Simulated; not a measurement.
## SiO2 (P4_32_12): G0W0 levels on several kinds of atomic data

How far do the atomic datasets move the G0W0 levels of SiO2 (P4_32_12)?

Calculated with an electronic-structure code; G0W0 on LDA, plane waves, several kinds of atomic data.

## 1. Set-up

Symmetry: P4_32_12, No. 96, tetragonal system. Conventional cell: a = 4.933 Å, b = 4.933 Å, c = 6.465 Å, α = 90.00°, β = 90.00°, γ = 90.00°. Si has 4 O at 1.62 Å nearest. Nearest to O lie 2 Si at 1.62 Å. Farther neighbours and most contacts between anions are not listed.

The cell and positions come from the Crystallography Open Database and are kept as given unless a step says otherwise.

## 2. PAW set soft_1 data

Now the one-shot GW correction: screening in the RPA, then the self-energy of the levels asked for. This step takes PAW set soft_1 files.

This step: G0W0 on LDA, plane waves, PAW; PAW set soft_1.

Contents of input.yaml:

```yaml
crystal:
  lattice:
    - [4.9329, 0.0, 0.0]
    - [0.0, 4.9329, 0.0]
    - [0.0, 0.0, 6.4645]
  atoms:
    - { symbol: Si, position: [0.817705, 0.817705, 0.5] }
    - { symbol: Si, position: [0.682295, 0.317705, 0.25] }
    - { symbol: Si, position: [0.182295, 0.182295, 0.0] }
    - { symbol: Si, position: [0.317705, 0.682295, 0.75] }
    - { symbol: O, position: [0.26834, 0.36457, 0.80193] }
    - { symbol: O, position: [0.13543, 0.76834, 0.55193] }
    - { symbol: O, position: [0.73166, 0.63543, 0.30193] }
    - { symbol: O, position: [0.86457, 0.23166, 0.05193] }
    - { symbol: O, position: [0.76834, 0.13543, 0.44807] }
    - { symbol: O, position: [0.63543, 0.73166, 0.69807] }
    - { symbol: O, position: [0.23166, 0.86457, 0.94807] }
    - { symbol: O, position: [0.36457, 0.26834, 0.19807] }
kpoints:
  mp_grid: { grid: [2, 2, 2] }
hamiltonian:
  xc: lda
  pseudopotentials: { kind: paw, paw: { folder: soft_1 }, xc_functional: pbe }
scf:
  occupations: { method: fixed }
gw:
  n_empty_bands: 656
  ecut_chi: 150.0
  qp_bands: [v6, c3]
  qp_kpoints: [[0, 0, 0]]
  screening: { model: contour_deformation }
```

On the command line:

```sh
dft run input.yaml --threads 2 --pin off --max-ram 73728MiB --backend cuda --events-out ev --progress --plain --runs-dir out --devices 1 --max-vram 13GiB
```

Numbers of over 12 decimals in the logs are rounded to 6 here.

What it wrote:

```text
GPUs: using 1 of 1 available (devices: 1).
Engine: dft, x86_64-unknown-linux-gnu
Pseudopotentials: kind: paw
Pseudopotential: Si, paw, valence charge 4, recommended cutoff 420 eV (normal), soft_1/Si.paw
Pseudopotential: O, paw, valence charge 6, recommended cutoff 420 eV (normal), soft_1/O.paw
Functional definition: SPW92
  exchange = slater_x
  correlation = pw_c
device memory: the entry about to start is reckoned to put 1.6 GiB on a device that reports 52.2 GiB free (of which the cap on the GPU budget leaves the run 13.0 GiB)
GPU FFT provider: cuFFT
GPU libraries: cuBLAS 13.8.2, cuFFT 12.4.0, cuSOLVER 12.3.4
Crystal: 12 atoms, lattice volume = 157.304 Å³
Basis set: ecut = 420 eV, 3097 PW (Γ)
Bands: 44, of which v1, the nominal top of the filled ones, is band 32 counted from 1 (31 counted from 0)
Symmetry: 8 space group operations
Space group: P43212 (ITA 96), of the structure as read, at distance tolerance 5.4e-5 Å
k-points: 6 of 8
Non-local potential: Si, projectors of the file, l = 0: 2, l = 1: 2, l = 2: 1
Non-local potential: O, projectors of the file, l = 0: 2, l = 1: 2, l = 2: 1
PAW form: soft (Blöchl's): semilocal exchange-correlation on the pseudo side does not see the compensation charge
PAW frozen core: Si, regenerated for the run's functional, and the local potential with it (the file was generated under x = pbe(κ = 0.804, μ = 0.219515), c = pbe(β = 0.066725))
PAW frozen core: O, regenerated for the run's functional, and the local potential with it (the file was generated under x = pbe(κ = 0.804, μ = 0.219515), c = pbe(β = 0.066725))
PAW one-centre angular grid: Si, 110 points (default); XC on 64 Gauss nodes
PAW one-centre angular grid: O, 110 points (default); XC on 64 Gauss nodes
Initial density: superposition of atomic densities (chi_scale 0.1, normalization cell, long waves kept (reshape's long-wave potential 0.01 eV rms))
Initial wavefunctions: pseudopotential atomic-orbital guess
GPU buffer pool allocated for 58320 grid points (all kernels)
GPU transforms: local potential and band sums: pruned to the plane-wave sphere, on 36×36×45
Functional: x = slater, c = lda
SCF iter   1: F=—  HF=-6896.766069 eV  |F-HF|=—  |Δ(HF+E_count)|=         —  Δρ=1.21e-1  dr2=2.05e1  ethr=3.10e-3  ⟨swp⟩=4.7  Hψ=1079  notcnv=0  defer=52
preconditioner: auto → Resta (q_TF=auto, 2.349 Å⁻¹)  ε∞=2.8  [insulator: Δε(μ)=6.942 eV  Ē_g=17.753 eV  n_scr=36 (ndim 8)  ℏωp=23.7 eV  f_vac=0.038  ε∞_Penn≈2.8]
SCF iter   2: F=—  HF=-6890.995839 eV  |F-HF|=—  |Δ(HF+E_count)|=    5.77e0  Δρ=4.23e-2  dr2=1.15e0  ethr=3.10e-3  ⟨swp⟩=3.7  Hψ=667  notcnv=0  defer=50
SCF iter   3: F=—  HF=-6890.746466 eV  |F-HF|=—  |Δ(HF+E_count)|=   2.49e-1  Δρ=2.00e-2  dr2=3.58e-1  ethr=1.80e-3  ⟨swp⟩=2.0  Hψ=250  notcnv=0  defer=55
SCF iter   4: F=—  HF=-6890.667330 eV  |F-HF|=—  |Δ(HF+E_count)|=   7.91e-2  Δρ=1.46e-3  dr2=2.28e-3  ethr=5.59e-4  ⟨swp⟩=3.0  Hψ=429  notcnv=0  defer=58
SCF iter   5: F=—  HF=-6890.668737 eV  |F-HF|=—  |Δ(HF+E_count)|=   1.41e-3  Δρ=2.18e-4  dr2=1.02e-4  ethr=3.57e-6  ⟨swp⟩=2.2  Hψ=403  notcnv=0  defer=57
SCF iter   6: F=—  HF=-6890.668752 eV  |F-HF|=—  |Δ(HF+E_count)|=   1.50e-5  Δρ=4.82e-5  dr2=3.72e-6  ethr=1.59e-7  ⟨swp⟩=2.3  Hψ=414  notcnv=0  defer=57
SCF iter   7: F=-6890.668753 eV  HF=-6890.668753 eV  |F-HF|=2.78e-8  |Δ(HF+E_count)|=   1.44e-6  Δρ=6.38e-6  dr2=8.33e-8  ethr=1.56e-10  ⟨swp⟩=13.2  Hψ=1551  notcnv=0
SCF 1 converged in 7 iterations: F = -6890.668753 eV  dr2 = 8.33e-8
[...]
device memory: the entry about to start is reckoned to put 2.0 GiB on a device that reports 52.2 GiB free (of which the cap on the GPU budget leaves the run 13.0 GiB)
NSCF: frozen V_eff on 6 k-points
[...]
device memory: the entry about to start is reckoned to put 4.0 GiB on a device that reports 52.2 GiB free (of which the cap on the GPU budget leaves the run 13.0 GiB)
NSCF: frozen V_eff on 6 k-points
G₀W₀ screening: q 1/6
[... further progress lines ...]
SCF converged after 7 iterations
Free energy (F): -6890.668753 eV
Harris-Foulkes:  -6890.668753 eV  (|F-HF|=2.78e-8)
Internal energy: -6890.668753 eV  (E = F + TS)
E sigma→0 (E₀):  -6890.668753 eV
Fermi energy:    1.866569 eV
--- Per-component energies (eV) ---
  E_band       = -319.413346
  E_kinetic    = 1543.713712
  E_local      = -4055.894470  (includes V_loc(G=0)·N_el)
  E_nonlocal   = 527.850231
  E_hartree    = 1480.340557
  E_xc         = -789.843420
  E_vxc        = -920.166768  (∫ρ·V_xc dr)
  E_paw        = -3163.642366  (= ΣΔE_a)
  E_vpaw       = -375.600028  (= ΣTr[D̂ρ^β])
  E_aug_tail   = 0.006854  (compensation charges beyond the density's cutoff)
  E_ewald      = -2434.312545
  E_core_change = 1.112695  (= ΣΔE_core)
  E_smearing   = -0.000000  (= −TS)
  E_closure    = -0.000000  (closes the sum)
  Σ components = -6890.668753   (vs F -6890.668753, Δ=0.00e0)
--- Band table (eV; the first three rows and the last of 6) ---
  k-point 0: bands = [... 28 lower, 1.0229, 1.3959, 1.3959, 1.8666, 7.3456, 10.3796, 10.3796, 11.0020, ... 8 higher]
  k-point 1: bands = [... 28 lower, 1.1378, 1.1378, 1.4470, 1.4470, 8.7521, 8.7521, 10.7768, 10.7768, ... 8 higher]
  k-point 2: bands = [... 28 lower, 1.1357, 1.1357, 1.3232, 1.3232, 9.4624, 9.4624, 10.7358, 10.7358, ... 8 higher]
  k-point 5: bands = [... 28 lower, 1.3616, 1.3616, 1.3616, 1.3616, 10.6768, 10.6768, 10.6768, 10.6768, ... 8 higher]
--- G₀W₀: contour deformation, 6 samples at zero and on the imaginary axis and 1 off it, 8 q-points, 656 empty bands' worth ---
  eigenvalues of the whole cell's RPA ε∞ on this k-mesh (on a slab, of 1 + 4πα/V) = 2.3257, 2.4060, 2.4060; static W/v taken at q = 0 is 0.418858
    ik  band        ε_KS         Σx   Σc(E_QP)       V_xc       Z   E_QP_lin       E_QP  E_QP is
     0    27      0.5292   -25.6470     4.2802   -19.5518  0.7965    -1.3180    -1.2856  root
     0    28      0.5292   -25.6470     4.2802   -19.5518  0.7965    -1.3180    -1.2856  root
     0    29      1.0229   -26.4899     4.1781   -20.5832  0.7996    -0.7324    -0.7056  root
     0    30      1.3959   -26.7748     4.1809   -20.9056  0.7996    -0.3173    -0.2923  root
     0    31      1.3959   -26.7748     4.1809   -20.9056  0.7996    -0.3173    -0.2923  root
     0    32      1.8666   -26.7686     4.1370   -20.9826  0.8005     0.1945     0.2177  root
     0    33      7.3456    -7.8134    -3.5607   -12.8979  0.8605     8.8823     8.8694  root
     0    34     10.3796    -6.2859    -4.1256   -12.2214  0.8551    12.2117    12.1895  root
     0    35     10.3796    -6.2859    -4.1256   -12.2214  0.8551    12.2117    12.1895  root
```

It took 13 s on 1 × NVIDIA H100 80GB HBM3 (shared by 6 runs) with 2 threads of AMD EPYC 7R13 (Zen 3), shared host; peak memory 1.4 GiB; 17 s of CPU time.

In the SCF lines HF is the Harris–Foulkes energy and dr2 the Hartree energy of the density residual, in eV; the loop may stop once dr2 is under the threshold and the program's other checks hold. Hψ counts applications of the Hamiltonian.

Numbers from this step:

| Item | Value |
| --- | --- |
| bands summed | 688 |
| RPA ε∞ on this mesh (eigenvalues) | 2.326, 2.406, 2.406 |
| plane waves in the screening matrix | 633 |
| q-points in the mesh | 8 |
| least direct G0W0 gap on the computed points | 8.652 eV |

## 3. Hard PAW data

This step: G0W0 on LDA, plane waves, PAW.

input.yaml, as its differences from that of step 2:

```diff
@@ -22,3 +22,3 @@
   xc: lda
-  pseudopotentials: { kind: paw, paw: { folder: soft_1 }, xc_functional: pbe }
+  pseudopotentials: { kind: paw, source: dft }
 scf:
```

What it wrote:

```text
GPUs: using 1 of 1 available (devices: 1).
[...]
GPU FFT provider: cuFFT
GPU libraries: cuBLAS 13.8.2, cuFFT 12.4.0, cuSOLVER 12.3.4
Crystal: 12 atoms, lattice volume = 157.304 Å³
Basis set: ecut = 930 eV, 10137 PW (Γ)
Bands: 44, of which v1, the nominal top of the filled ones, is band 32 counted from 1 (31 counted from 0)
[... 1 set-up line left out ...]
[...]
k-points: 6 of 8
[...]
GPU buffer pool allocated for 259200 grid points (all kernels)
[...]
SCF iter   1: F=—  HF=-6896.867575 eV  |F-HF|=—  |Δ(HF+E_count)|=         —  Δρ=1.24e-1  dr2=2.10e1  ethr=3.10e-3  ⟨swp⟩=6.0  Hψ=1225  notcnv=0  defer=57
[...]
SCF iter   8: F=-6890.424019 eV  HF=-6890.424019 eV  |F-HF|=7.02e-10  |Δ(HF+E_count)|=   8.72e-8  Δρ=2.13e-6  dr2=6.46e-9  ethr=1.56e-10  ⟨swp⟩=15.7  Hψ=1467  notcnv=0
SCF 1 converged in 8 iterations: F = -6890.424019 eV  dr2 = 6.46e-9
[...]
NSCF: frozen V_eff on 6 k-points
[...]
G₀W₀ screening: q 1/6
[... further progress lines ...]
SCF converged after 8 iterations
Free energy (F): -6890.424019 eV
[...]
Internal energy: -6890.424019 eV  (E = F + TS)
E sigma→0 (E₀):  -6890.424019 eV
Fermi energy:    1.886680 eV
[...]
--- Band table (eV; the first three rows and the last of 6) ---
  k-point 0: bands = [... 28 lower, 1.0396, 1.4134, 1.4134, 1.8867, 7.3686, 10.3945, 10.3945, 11.0101, ... 8 higher]
  k-point 1: bands = [... 28 lower, 1.1548, 1.1548, 1.4659, 1.4659, 8.7748, 8.7748, 10.7915, 10.7915, ... 8 higher]
  k-point 2: bands = [... 28 lower, 1.1530, 1.1530, 1.3421, 1.3421, 9.4859, 9.4859, 10.7511, 10.7511, ... 8 higher]
  k-point 5: bands = [... 28 lower, 1.3802, 1.3802, 1.3802, 1.3802, 10.6941, 10.6941, 10.6941, 10.6941, ... 8 higher]
[...]
0    27      0.5470   -25.6175     4.2449   -19.5254  0.7964    -1.3337    -1.3002  root
     0    28      0.5470   -25.6175     4.2449   -19.5254  0.7964    -1.3337    -1.3002  root
     0    29      1.0396   -26.4763     4.1391   -20.5697  0.7996    -0.7559    -0.7278  root
     0    30      1.4134   -26.7714     4.1416   -20.8992  0.7995    -0.3434    -0.3171  root
     0    31      1.4134   -26.7714     4.1416   -20.8992  0.7995    -0.3434    -0.3171  root
     0    32      1.8867   -26.7682     4.0967   -20.9771  0.8005     0.1677     0.1923  root
     0    33      7.3686    -7.8052    -3.5601   -12.8879  0.8606     8.9041     8.8912  root
     0    34     10.3945    -6.1762    -4.1488   -12.1372  0.8550    12.2289    12.2066  root
     0    35     10.3945    -6.1762    -4.1488   -12.1372  0.8550    12.2289    12.2066  root
```

The job ended after 25 s (1 × NVIDIA H100 80GB HBM3 (shared by 6 runs) with 2 threads; peak memory 2.1 GiB; 32 s of CPU time).

This step gave:

```yaml
bands_summed: 688
rpa_eps_infinity_on_this_mesh_eigenvalues: 2.323, 2.403, 2.403
plane_waves_in_the_screening_matrix: 633
q_points_in_the_mesh: 8
least_direct_g0w0_gap_on_the_computed_points: 8.699 eV
```

## 4. Norm-conserving data

This step: G0W0 on LDA, plane waves, norm-conserving pseudopotentials.

input.yaml, as its differences from that of step 3:

```diff
@@ -22,3 +22,3 @@
   xc: lda
-  pseudopotentials: { kind: paw, source: dft }
+  pseudopotentials: { kind: nc }
 scf:
```

What it wrote:

```text
GPUs: using 1 of 1 available (devices: 1).
[...]
GPU FFT provider: cuFFT
GPU libraries: cuBLAS 13.8.2, cuFFT 12.4.0, cuSOLVER 12.3.4
Crystal: 12 atoms, lattice volume = 157.304 Å³
Basis set: ecut = 1142.878222 eV, 13835 PW (Γ)
Bands: 44, of which v1, the nominal top of the filled ones, is band 32 counted from 1 (31 counted from 0)
[... 1 set-up line left out ...]
[...]
k-points: 6 of 8
[...]
0    30      1.4062   -26.8485     4.1638   -20.9550  0.7996    -0.3496    -0.3234  root
     0    31      1.4062   -26.8485     4.1638   -20.9550  0.7996    -0.3496    -0.3234  root
     0    32      1.8765   -26.8442     4.1187   -21.0309  0.8006     0.1574     0.1819  root
     0    33      7.3979    -7.8758    -3.5559   -12.9682  0.8607     8.9474     8.9343  root
     0    34     10.4079    -6.2887    -4.1255   -12.2315  0.8556    12.2475    12.2252  root
     0    35     10.4079    -6.2887    -4.1255   -12.2315  0.8556    12.2475    12.2252  root
[key lines of the parts left out:]
SCF converged after 8 iterations
Free energy (F): -4074.602601 eV
Fermi energy:    1.876463 eV
```

It took 23 s on 1 × NVIDIA H100 80GB HBM3 (shared by 6 runs) with 2 threads; peak memory 2.4 GiB.

This step gave:

| Property | Result |
| --- | --- |
| bands summed | 688 |
| RPA ε∞ on this mesh (eigenvalues) | 2.315, 2.394, 2.394 |
| plane waves in the screening matrix | 633 |
| least direct G0W0 gap on the computed points | 8.752 eV |

## 5. All-electron data

This step: G0W0 on LDA, plane waves, all-electron datasets made for the crystal.

input.yaml, as its differences from that of step 4:

```diff
@@ -22,3 +22,3 @@
   xc: lda
-  pseudopotentials: { kind: nc }
+  pseudopotentials: { kind: all_electron }
 scf:
```

What it wrote:

```text
GPUs: using 1 of 1 available (devices: 1).
[...]
GPU FFT provider: cuFFT
GPU libraries: cuBLAS 13.8.2, cuFFT 12.4.0, cuSOLVER 12.3.4
Crystal: 12 atoms, lattice volume = 157.304 Å³
Basis set: ecut = 2640 eV, 48487 PW (Γ)
Bands: 72, of which v1, the nominal top of the filled ones, is band 60 counted from 1 (59 counted from 0)
[... 1 set-up line left out ...]
[...]
k-points: 6 of 8
[...]
0    58      2.2847   -26.7854     4.1483   -20.9130  0.8004     0.5349     0.5608  root
     0    59      2.2847   -26.7854     4.1483   -20.9130  0.8004     0.5349     0.5608  root
     0    60      2.7575   -26.7746     4.1050   -20.9837  0.8012     1.0476     1.0717  root
     0    61      8.2417    -7.8185    -3.5985   -12.9015  0.8614     9.7383     9.7262  root
     0    62     11.2665    -6.2607    -4.1922   -12.1979  0.8562    13.0318    13.0115  root
     0    63     11.2665    -6.2607    -4.1922   -12.1979  0.8562    13.0318    13.0115  root
[key lines of the parts left out:]
SCF converged after 8 iterations
Free energy (F): -47764.705264 eV
Fermi energy:    2.757523 eV
```

It took 45 s on 1 × NVIDIA H100 80GB HBM3 (shared by 6 runs) with 2 threads; peak memory 5.9 GiB; 59 s of CPU time.

This step gave:

```yaml
bands_summed: 716
rpa_eps_infinity_on_this_mesh_eigenvalues: 2.336, 2.417, 2.417
plane_waves_in_the_screening_matrix: 633
least_direct_g0w0_gap_on_the_computed_points: 8.654 eV
```

## 6. The levels at Γ

LDA levels at Γ, in eV from the top filled level at Γ, which need not be the valence top:

```tsv
band	PAW set soft_1	hard PAW	norm-conserving	all-electron
v6	-1.337	-1.340	-1.337	-1.341
v5	-1.337	-1.340	-1.337	-1.341
v4	-0.844	-0.847	-0.847	-0.846
v3	-0.471	-0.473	-0.470	-0.473
v2	-0.471	-0.473	-0.470	-0.473
v1	0.000	0.000	0.000	0.000
c1	5.479	5.482	5.521	5.484
c2	8.513	8.508	8.531	8.509
c3	8.513	8.508	8.531	8.509
```

G0W0 levels at Γ, in eV from the top filled level at Γ, which need not be the valence top:

```tsv
band	PAW set soft_1	hard PAW	norm-conserving	all-electron
v6	-1.503	-1.492	-1.498	-1.505
v5	-1.503	-1.492	-1.498	-1.505
v4	-0.923	-0.920	-0.921	-0.924
v3	-0.510	-0.509	-0.505	-0.511
v2	-0.510	-0.509	-0.505	-0.511
v1	0.000	0.000	0.000	0.000
c1	8.652	8.699	8.752	8.655
c2	11.972	12.014	12.043	11.940
c3	11.972	12.014	12.043	11.940
```

Times are wall times on 1 × NVIDIA H100 80GB HBM3 (shared by 6 runs) with 2 threads of AMD EPYC 7R13 (Zen 3), shared host, good to a factor of about two.

```tsv
data	cutoff (eV)	plane waves	electrons	time	host memory (GiB)
PAW set soft_1	420	3097	64.0	13 s	1.4
hard PAW	930	10137	64.0	25 s	2.1
norm-conserving	1143	13835	64.0	23 s	2.4
all-electron	2640	48487	120.0	45 s	5.9
```

## 7. Results

| Item | Value |
| --- | --- |
| PAW set soft_1 | direct gap at Γ 8.65 eV (start 5.48 eV) |
| hard PAW | direct gap at Γ 8.70 eV (start 5.48 eV) |
| norm-conserving | direct gap at Γ 8.75 eV (start 5.52 eV) |
| all-electron | direct gap at Γ 8.65 eV (start 5.48 eV) |
| settings | 2×2×2 mesh, 656 empty bands, screening to 150 eV |

Against the all-electron run, the direct G0W0 gap at Γ differs by −0.003 eV (PAW set soft_1), +0.04 eV (hard PAW) and +0.10 eV (norm-conserving), and the starting gap by −0.01, −0.002 and +0.04 eV. The largest difference in any level is +0.10 eV, for c2 on norm-conserving data. All runs share mesh, empty bands and screening cutoff, which are modest; harder data converge more slowly in bands, so part of the differences is basis error.

[Paths, hosts, dates, memory and timing lines, banners, echoed tables and standing remarks are left out of the program output.]

[Logs are printed without paths, hosts, clocks, repeated set-up lines and the standing remarks that a program may print on its own settings, such as how far it seeks lower states.]

[Runs of the session that timed out or met a known fault of the program may be left out.]

[Cells called generated may have been cut or substituted from an entry of the Crystallography Open Database or the Materials Project.]

[Hosts, paths, dates, database ids (printed as entryN), source tags and the programs' standing remarks are cut or masked in the printed files.]
